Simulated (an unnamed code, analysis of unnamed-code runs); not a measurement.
# Al2ZnS4 (Fd-3m): V_S, q = 0, part 2 of 2

How does the lattice of Al2ZnS4 (Fd-3m) respond to V_S at charge 0, and which states lie at the filling edge? The model is a cell of 56 host atoms with 1 S taken out.

unnamed code; plane-wave PAW DFT, PBEsol; relaxation and single points of a defect supercell.

So far: The structure; Relaxing the atoms, PBEsol.

## (3) Single point

Level of this step: plane-wave PAW DFT, PBEsol; single point of a neutral defect supercell on the structure relaxed with PBEsol; PAW set soft_1 (unnamed code).

Defect states can disperse in a cell of this size, so the energy is taken again at a 2×2×2 shifted mesh, on the relaxed structure. This run also reports how far each state near the gap is spread.

The sampling is now a 2×2×2 shifted mesh.

The input, q0.point/input.yaml:

```yaml
crystal:
  checkpoint: "../q0.relax_smeared.run"
  host: checkpoint
basis:
  ecutwfc: 420
  xc_grid: 2
hamiltonian:
  xc: pbesol
  pseudopotentials: { kind: paw, paw: { folder: soft_1 }, xc_functional: pbe }
kpoints:
  mp_grid: { grid: [2, 2, 2], shift: [0.5, 0.5, 0.5] }
scf:
  occupations: { method: fermi_dirac, width: 0.01 }
  max_iter: 80
output:
  forces: true
  eigenvalues: true
  charged_corrections:
    epsilon: 6.54
    static_epsilon: 11.03
    defect_position: [0.384074, 0.615926, 0.615926]
  eigenstates: { localisation: true }
  populations: true
  band_densities: [{ bands: [v1, v1] }, { bands: [c1, c1] }]
  write_density: true
  write_potential: true
  volumetric_format: npy
checkpoint:
  read: "../q0.relax_smeared.run"
  write: "../q0.point.run"
  compress: false
  write_wavefunctions: false
  write_every: 100000
```

Run with:

```bash
$ dft run input.yaml --threads 4 --pin off --max-ram 11304MiB --backend cpu --events-out ev --progress --plain --runs-dir out
```

Numbers of over 12 decimals in the logs are rounded to 6 here.

The log of the run:

```text
[...]
crystal.checkpoint: the structure is that of <dir>, a `relax` run, at its step 9: its result, under pbesol at a charge of 0 e; 55 atoms read, 0 with a starting moment; crystal.structure_sha256 for this input is
[...]
Crystal: 55 atoms, lattice volume = 992.076 Å³
Basis set: ecut = 420 eV, 19381 PW (Γ), exchange–correlation on 144×144×144 points (8 copies of the dense FFT grid, shifted against one another)
Bands: 220, of which v1, the nominal top of the filled ones, is band 165 counted from 1 (164 counted from 0)
Symmetry: 1 space group operations
[...]
k-points: 4 of 8 (time reversal used)
[...]
Stability of the state it starts from, as read at its close in the unpolarized treatment: not read negative (Ritz values of 1 − χ₀K, real part plus size of imaginary part, from 1.1 to 1.6, by its mixing steps under no symmetry)
[...]
iter 1 solved again at ethr=1.36e-5 eV; its pass at ethr=3.10e-3 eV (dr2=4.49e-2 eV) is discarded
[...]
SCF iter   9: F=-62127.927918 eV  HF=-62127.927918 eV  |F-HF|=1.34e-8  |Δ(HF+E_count)|=   5.73e-8  Δρ=1.64e-6  dr2=1.93e-8  ethr=3.03e-11  ⟨swp⟩=10.5  Hψ=5775  notcnv=0
SCF 1 converged in 9 iterations: F = -62127.927918 eV  dr2 = 1.93e-8
[...]
SCF converged after 9 iterations
Free energy (F): -62127.927918 eV
[...]
Internal energy: -62127.927918 eV  (E = F + TS)
E sigma→0 (E₀):  -62127.927918 eV
Fermi energy:    7.687520 eV
[...]
--- Forces (eV/Å), atoms counted from 1 ---
  atom   1  Al    -0.01661284     0.06106292     0.01748471
  atom   2  Al    -0.01362304     0.01805186     0.00095933
  [... 3 atoms left out ...]
  atom   6  Al    -0.01643979     0.01637578     0.06124872
  [... 5 atoms left out ...]
  atom  12  Al    -0.06203059     0.01616961     0.01684078
  [... 5 atoms left out ...]
  atom  18  Zn     0.09189504    -0.09270571    -0.09380263
  [... 9 atoms left out ...]
  atom  28  S      0.00908578    -0.01610930     0.03359830
  [... 3 atoms left out ...]
  atom  32  S      0.06620749    -0.02754956    -0.02706112
  [... 7 atoms left out ...]
  atom  40  S     -0.03248202    -0.01625414    -0.00942327
  [... 4 atoms left out ...]
  atom  45  S     -0.03319435    -0.00965722    -0.01550860
  [... 4 atoms left out ...]
  atom  50  S      0.02595689    -0.02572712    -0.06657395
  [... 4 atoms left out ...]
  atom  55  S      0.02599538    -0.06576233    -0.02684676
  max |Σ_I F_I| component: 1.61e-5 eV/Å
--- Band table (eV) ---
[...]
[... further k-points left out ...]
--- Löwdin populations: 55 sites ---
  site symbol       q [e]
     0     Al      2.6331
     1     Al      2.5574
  [... 3 atoms left out ...]
     5     Al      2.6331
  [... 5 atoms left out ...]
    11     Al      2.6335
  [... 5 atoms left out ...]
    17     Zn     11.1810
  [... 9 atoms left out ...]
    27      S      6.4393
  [... 3 atoms left out ...]
    31      S      6.4096
  [... 7 atoms left out ...]
    39      S      6.4393
  [... 4 atoms left out ...]
    44      S      6.4393
  [... 4 atoms left out ...]
    49      S      6.4097
  [... 4 atoms left out ...]
    54      S      6.4097
  spilling = 0.010072 (of n_electrons = 330.000000)
--- Band densities, each state counted as filled ---
  window                                       electrons  max residual (eV)  cut levels
  bands: [v1, v1]                               2.000000             1.3e-9           0
  bands: [c1, c1]                               2.000000             3.5e-4           0
```

It took 91 s on 4 threads of Arm Neoverse V2, shared host; peak memory 3.9 GiB; 5.9 min of CPU time.

Under PBEsol at a 2×2×2 shifted mesh the largest force component on this structure is 0.09 eV/Å.

From eigenstates.tsv, first k-point; energies on the run's zero. The participation number counts the atoms that a state is spread over, of 55; bands count from 0.

```csv
spin,band,energy (eV),occupation,participation,largest share on,share
both,159,5.705,2.00,23.3,S31,0.11
both,160,5.714,2.00,30.3,S38,0.07
both,161,5.817,2.00,32.0,S49,0.05
both,162,5.846,2.00,35.7,S25,0.05
both,163,5.898,2.00,30.8,S49,0.07
both,164,6.638,2.00,7.3,Zn18,0.35
both,165,8.740,0.00,40.7,Al12,0.06
both,166,8.880,0.00,35.7,Zn18,0.08
both,167,8.948,0.00,38.5,Al1,0.06
both,168,9.252,0.00,37.6,Zn18,0.07
both,169,9.346,0.00,16.7,Al12,0.17
```

Under PBEsol at the first k-point of a 2×2×2 shifted mesh, the highest filled state is spread over 7 of 55 atoms, and the lowest empty one, 2.10 eV above it, is spread over 41 of 55 atoms.

Valence electrons by atom (Löwdin), nearest atoms first, with the excess over far atoms of the same element, which can also hold differences between inequivalent host sites (the log counts sites from 0):

```
atom  distance from the centre (Å)  electrons  excess
Zn18                          1.36     11.181   0.482
 Al1                          2.47      2.633   0.074
 Al6                          2.48      2.633   0.074
Al12                          2.48      2.634   0.074
 S32                          3.16      6.410  -0.030
 S50                          3.16      6.410  -0.030
 S55                          3.16      6.410  -0.030
 S40                          3.52      6.439  -0.001
```

Smooth density of the highest filled band in the ac plane at fractional y = 0.616, through the centre, with atoms of Al and S within 0.45 Å of it.

Ten even steps from '_' (0.00 Å⁻³) to '@' (0.12 Å⁻³), each cell a mean:
```
__......________________________________________________
..::--..______________________________..________________
__....__....__________________________..________________
______..::::____________________________________________
______....______........________________________________
______________..--====--::..____________________________
____________..--++**##++--::..__________________________
__________..::++##%%@@##++--::..________________________
__________..::++%%@@@@##++==--::________________________
____________::==**####**==--::..________________________
____________..::--++++==--::..__________________________
______________..::------::..____________________________
________________..::::::..______________________________
____________________..__________..______________________
__________..____________________________________________
____________________________________....________________
____..______________________________..__________________
________________________________________________________
________________________________________________________
________________________________________________________
________________________________________________________
________________________________________________________
________________________________________________________
________________________________________________________
```
Columns run along a (10.0 Å), rows up along c (10.0 Å). Atoms in or near the plane, at fractional coordinates: Al at (0.37, 0.37), Al at (0.88, 0.88), Al at (0.13, 0.12), Al at (0.63, 0.63), S at (0.88, 0.12), S at (0.37, 0.13), S at (0.87, 0.63), S at (0.13, 0.37), S at (0.63, 0.87), S at (0.12, 0.88), S at (0.61, 0.39).

Smooth density of the lowest empty band in the ac plane at fractional y = 0.616, through the centre, with atoms of Al and S within 0.45 Å of it.

Ten steps, logarithmic in the rise over the least value, from '0' (0.04 × 1e-2 Å⁻³) to '9' (1.84 × 1e-2 Å⁻³), each cell a mean:
```
6552132233455665566643456676
5553565334455554367643566676
3233675334455555556523554455
0366654455544446776524665444
1466534666543223555324566543
1344456777642134433222455432
2233467776643467776542023333
3334567766534689876654014554
4444556654335799976654344565
5555444433456799976553465445
5655432235667789876532356445
6655421367888776654112345555
6545542579999754555433445566
5435753689999756767755555566
6655763577777746647766555556
6776652466666526776666665555
5554441356655315676677665555
4331232245543124566777655544
3445554201333334556666545654
4555665301455444556665446764
5654465434456555555555565543
6765455346544455555555675334
6775443245654556665544554345
6664221134555666666543334556
```
Columns run along a (10.0 Å), rows up along c (10.0 Å). Atoms in or near the plane, at fractional coordinates: Al at (0.37, 0.37), Al at (0.88, 0.88), Al at (0.13, 0.12), Al at (0.63, 0.63), S at (0.88, 0.12), S at (0.37, 0.13), S at (0.87, 0.63), S at (0.13, 0.37), S at (0.63, 0.87), S at (0.12, 0.88), S at (0.61, 0.39).

Valence density in the ac plane at fractional y = 0.616, through the centre, with atoms of Al and S within 0.45 Å of it. It is the smooth field of the valence electrons, not physical close to the nuclei.

Ten even steps from '_' (0.0 e/Å³) to '@' (1.1 e/Å³), each cell a mean:
```
..--++##**--..____________....::------::........::::....
--**@@@@@@**::______________..==##@@%%**--::....____....
==%%%%--**%%--..____________..++@@####@@**--..______..::
==##@@##%%##--..____________..==%%####@@**--..______..::
::--++##**==::..____________..--**@@@@##--::............
__....::::......::::..________..--++++--......::----::..
____________..--====::..______....::::......--++##**--..
____________..--++==::..________..____..::--**@@@@@@**::
..____________..::::....______________..::==%%@@==##%%--
..______________......________________..::--##@@%%@@##--
..____________________________..............--++****==::
........____________________..::--==--....____..::::....
..::------::....__________..::==##%%##--..____________..
..==##@@%%**==::..______..::==%%%%##@@**::______________
..++@@####@@**--::______..--**@@**--%%##::______________
..==%%####@@**--..______..::==##%%%%%%++::______________
..--**@@@@##--::............::--==++==::..______________
__..--====--......::----....____........________..______
......::::......--**##**--..______________....--==--::..
::............--**@@@@@@**::______________..--##%%%%##==
--..______..::==@@%%==%%%%--..____________..++@@++++@@##
--..______..::==##@@%%@@##--..____________..++@@****@@**
::............::--++****==::..____________..--##@@@@##--
....::----....__....::::............________..--++==--..
```
Columns run along a (10.0 Å), rows up along c (10.0 Å). Atoms in or near the plane, at fractional coordinates: Al at (0.37, 0.37), Al at (0.88, 0.88), Al at (0.13, 0.12), Al at (0.63, 0.63), S at (0.88, 0.12), S at (0.37, 0.13), S at (0.87, 0.63), S at (0.13, 0.37), S at (0.63, 0.87), S at (0.12, 0.88), S at (0.61, 0.39).

## (4) Outcome

* charge: 0
* total moment: none, the run has no spin polarisation
* energy gained in the first finished relaxation of this state as set up: 1.17 eV, from the randomly displaced start
* largest displacement from the ideal sites: 0.96 Å
* atoms nearest to the centre: Zn 1.36, Al 2.47, Al 2.48, Al 2.48, S 3.16, S 3.16, S 3.16 Å
* highest filled state at the first k-point: spread over 7 of 55 atoms
* lowest empty state at the first k-point: 2.10 eV above it, spread over 41 of 55 atoms

What this shows: At charge 0 the cell relaxes by 1.17 eV from its start (a figure that depends in part on that start) in its first finished relaxation; after the last one (PBEsol) atoms stand up to 0.96 Å from the ideal sites; at the first k-point the highest filled state is spread over 7 of 55 atoms and the lowest empty one lies 2.10 eV above it. place-levels (PBEsol) holds charge 0 at 0 μB, and puts (+1/0) at 1.20 eV (no change of the lowest state) above the valence top, with a gap of 2.37 eV. The energy fell by 1.170 eV from the randomly displaced start; against the sites as typed, Zn18 ends farthest off, by 0.96 Å, once the mean shift is taken out. What this leaves open: PBEsol makes the gap too small and tends to spread out bound carriers.

[Logs are printed without paths, hosts, clocks, repeated set-up lines and the standing remarks that a program may print on its own settings, such as how far it seeks lower states.]

[Hosts, paths, dates, database ids (printed as entryN), source tags and the programs' standing remarks are cut or masked in the printed files.]

[A defect's name tells the site on which it was built; relaxed atoms can leave that site.]

[For some hosts the program warned that the k-mesh of the response run may be too coarse for force constants and the static dielectric constant; such warnings are not shown here.]
